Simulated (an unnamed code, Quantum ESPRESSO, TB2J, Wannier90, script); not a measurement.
# MnPd: exchange couplings from Wannier functions, part 2 of 2

Aim: the exchange couplings of MnPd from a Wannier model by TB2J, checked against a sum over the plane-wave states themselves.

Quantum ESPRESSO, Wannier90 and TB2J, beside the unnamed code; PBE, plane waves, collinear spins.

So far. Step 2 (Self-consistent run): The run ends ferromagnetic, in the typed pattern.

In doubt: a PseudoDojo file used here is known to give poor structures and forces (step 7), which bears on pressures, cells, forces and phonons.

## (7) Couplings by TB2J, mesh 9×9×7

TB2J builds Green's functions from the two spin models and rotates the on-site exchange splitting of each magnetic atom.

Command:

```sh
$ OMP_NUM_THREADS=1 wann2J.py --posfile POSCAR --efermi 17.4947 --kmesh 9 9 7 --elements Mn --prefix_up w_up --prefix_down w_dn --emin -9.2 --nz 60 --rcut 8 --np 1 --output_path TB2J_results > tb2j.out
```

Numbers of over 12 decimals in the logs are rounded to 6 here.

The log of the run:

```text
TB2J version 0.9.22
Copyright (C) 2018-2026  TB2J group.
This software is distributed with the 2-Clause BSD License, without any warranty. For more details, see the LICENSE file delivered with this software.
Reading atomic structure from file ./POSCAR.
Reading Wannier90 hamiltonian: spin up.
Reading Wannier90 hamiltonian: spin down.
Starting to calculate exchange.
Using CPU for calculation.
starting to prepare eigenvalues and eigenvectors for 567 k-points...
Finished preparing eigenvalues and eigenvectors.
starting to prepare eigenvalues and eigenvectors for 567 k-points...
Finished preparing eigenvalues and eigenvectors.
A gap is found at -8.639574, set emin to it.
Green's function Calculation started.
All calculation finished. The results are in TB2J_results directory.
```

exchange.out, its first lines:

```text
==========================================================================================
Information:
Exchange parameters generated by TB2J 0.9.22
 Input from collinear Wannier90 data.
 Tight binding data from ./.
 Prefix of wannier function files:w_up and w_dn.
Warning: Please check if the noise level of Wannier function Hamiltonian to make sure it is much smaller than the exchange values.

Wannier90 WS interpolation: global ndegen Wigner-Seitz weights (scheme 1).

==========================================================================================
Cell (Angstrom):
2.87700000  0.00000000  0.00000000
0.00000000  2.87700000  0.00000000
0.00000000  0.00000000  3.58500000

==========================================================================================
Atoms:
(Note: charge and magmoms only count the wannier functions.)
Atom number        x             y             z       w_charge  w_magmom
Mn1             0.00000000    0.00000000    0.00000000    6.7514    4.1541
Pd1             1.43850000    1.43850000    1.79250000   10.2702    0.2751
Total                                                    17.0216    4.4292

==========================================================================================
Orbitals used in decomposition:
The name of the orbitals for the decomposition:
Mn1 : ['orb_1', 'orb_2', 'orb_3', 'orb_4', 'orb_5', 'orb_6', 'orb_7', 'orb_8', 'orb_9']

==========================================================================================
Exchange:
    i      j          R        J_iso(meV)          vector          distance(A)
----------------------------------------------------------------------------------------
   Mn1   Mn1   ( -1,   0,   0) -35.9017   (-2.877,  0.000,  0.000)  2.877
J_iso: -35.9017
Combined J tensor (meV) [J = Jiso*I + DMI_antisymmetric + Jani_symmetric]:
[[-35.902   0.      0.   ]
 [  0.    -35.902   0.   ]
 [  0.      0.    -35.902]]
----------------------------------------------------------------------------------------
   Mn1   Mn1   (  0,  -1,   0) -35.9017   ( 0.000, -2.877,  0.000)  2.877
J_iso: -35.9017
Combined J tensor (meV) [J = Jiso*I + DMI_antisymmetric + Jani_symmetric]:
[[-35.902   0.      0.   ]
 [  0.    -35.902   0.   ]
 [  0.      0.    -35.902]]
----------------------------------------------------------------------------------------
   Mn1   Mn1   (  0,   1,   0) -35.9017   ( 0.000,  2.877,  0.000)  2.877
J_iso: -35.9017
Combined J tensor (meV) [J = Jiso*I + DMI_antisymmetric + Jani_symmetric]:
[[-35.902   0.      0.   ]
 [  0.    -35.902   0.   ]
 [  0.      0.    -35.902]]
----------------------------------------------------------------------------------------
   Mn1   Mn1   (  1,   0,   0) -35.9017   ( 2.877,  0.000,  0.000)  2.877
J_iso: -35.9017
Combined J tensor (meV) [J = Jiso*I + DMI_antisymmetric + Jani_symmetric]:
[[-35.902   0.      0.   ]
 [  0.    -35.902   0.   ]
 [  0.      0.    -35.902]]
```

## (8) The force theorem without a model

The same theorem can be summed over the plane-wave states with the whole exchange field, which needs no model and serves as the reference.

input.yaml reads:

```yaml
crystal:
  lattice:
    - [2.877, 0.0, 0.0]
    - [0.0, 2.877, 0.0]
    - [0.0, 0.0, 3.585]
  atoms:
    - { symbol: Mn, position: [0.0, 0.0, 0.0], spin: 3.5 }
    - { symbol: Pd, position: [0.5, 0.5, 0.5] }
magnetization:
  spin_polarized: true
kpoints:
  mp_grid: { grid: [7, 7, 6] }
scf:
  occupations: { method: fermi_dirac, width: 0.1 }
  max_iter: 120
hamiltonian:
  xc: pbe
output:
  eigenstates:
    nscf_kmesh: { grid: [9, 9, 7] }
    top_band: c49
    exchange_couplings: { magnetic: [{ species: Mn }], moments: rigid }
```

Command:

```sh
$ dft run input.yaml --threads 2 --pin off --max-ram 5120MiB --backend cpu --events-out ev --progress --plain --runs-dir out
```

The log of the run:

```text
Engine: dft, aarch64-unknown-linux-gnu
Pseudopotentials: kind: paw
Pseudopotential: Mn, paw, valence charge 15, recommended cutoff 420 eV (normal), Mn.paw
Pseudopotential: Pd, paw, valence charge 18, recommended cutoff 420 eV (normal), Pd.paw
Functional definition: PBE
  parameter kappa = 0.804
  parameter beta = 0.066725
  exchange = pbe_x(kappa = kappa, mu = beta*pi^2/3)
[...]
k-point 0 ↑: bands = [... 13 lower, 14.9226, 15.1703, 15.9361, 16.5776, 16.8557, 16.8557, 21.2200, 27.7136, ... 2 higher]
  k-point 1 ↑: bands = [... 13 lower, 14.7327, 15.2578, 15.8305, 16.4758, 16.5655, 16.5655, 19.5987, 28.4209, ... 2 higher]
  k-point 2 ↑: bands = [... 13 lower, 14.5896, 15.5013, 15.5831, 15.9178, 15.9178, 16.2039, 17.0839, 30.2887, ... 2 higher]
  k-point 39 ↓: bands = [... 13 lower, 16.3200, 16.7224, 17.6189, 19.6480, 20.2489, 23.9771, 24.0397, 25.8998, ... 2 higher]
[key lines of the parts left out:]
SCF converged after 12 iterations
Magnetization: 4.3766 μB (18.6883 up, 14.3117 down)
Free energy (F): -10872.012247 eV
Fermi energy:    17.416184 eV
```

The job ended after 10 s (2 threads; peak memory 0.38 GiB).

Both sets by shell (meV; means, or a range where the pairs of a shell differ clearly):

| pair | distance (Å) | pairs | TB2J | without a model |
| --- | --- | --- | --- | --- |
| Mn-Mn | 2.877 | 4 | -35.9 | -32.4 |
| Mn-Mn | 3.585 | 2 | 12.1 | 16.4 |
| Mn-Mn | 4.069 | 4 | 0.144 | 1.19 |
| Mn-Mn | 4.597 | 8 | -3.21 | -2.77 |
| Mn-Mn | 5.423 | 8 | -0.590 | -1.36 |
| Mn-Mn | 5.754 | 4 | 1.15 | 1.60 |
| Mn-Mn | 6.433 | 8 | 0.108 | 0.114 |
| Mn-Mn | 6.779 | 8 | -0.106 | 0.0388 |

## (9) What came out

| Item | Value |
| --- | --- |
| J of Mn-Mn at 2.877 Å, TB2J (E = −Σ J e·e, ordered pairs) | -35.9 meV |
| J of Mn-Mn at 2.877 Å, without a model | -32.4 meV |
| r.m.s. difference over the listed pairs | 14 % of the reference |

For the strongest shell of the reference, Mn-Mn at 2.877 Å, TB2J gives -35.9 meV and the sum without a model -32.4 meV; over all listed pairs the two differ by 14 % of the reference (r.m.s.). That is under the 25 % taken as the bar, though single shells miss by more. TB2J takes the on-site part of the exchange splitting and leaves out spin-dependent hoppings, so its couplings hang on the Wannier functions. The reference is free of that choice, but its convergence in the mesh wasn't tested. Potentials (norm-conserving and PAW), meshes and smearings (0.05 and 0.1 eV) differ too, and the largest site moments are 3.94 and 3.90 μB. Summed over the listed shells with the signs of this state, the reference couplings are negative, so they speak against it. Pd carries a moment too, and its couplings are in neither set. Both rotate rigid moments at a frozen potential, which can miss size and sign. The typed state was kept; it was not shown to be the lowest, and a real sample may order otherwise.

[Logs and program files are shortened in this print: banners, set-up blocks, solver, clock and traceback lines can be left out without a mark of their own.]

[Logs are printed without paths, hosts, clocks, repeated set-up lines and the standing remarks that a program may print on its own settings, such as how far it seeks lower states.]

[Hosts, paths, dates, database ids (printed as entryN), source tags and the programs' standing remarks are cut or masked in the printed files.]

[Where a cell is said to come from a database of computed structures, the database is the Materials Project.]

[Lattice constants of own cells that a recipe calls measured were typed without a cited source.]

[This study's Quantum ESPRESSO runs used version 7.5.]
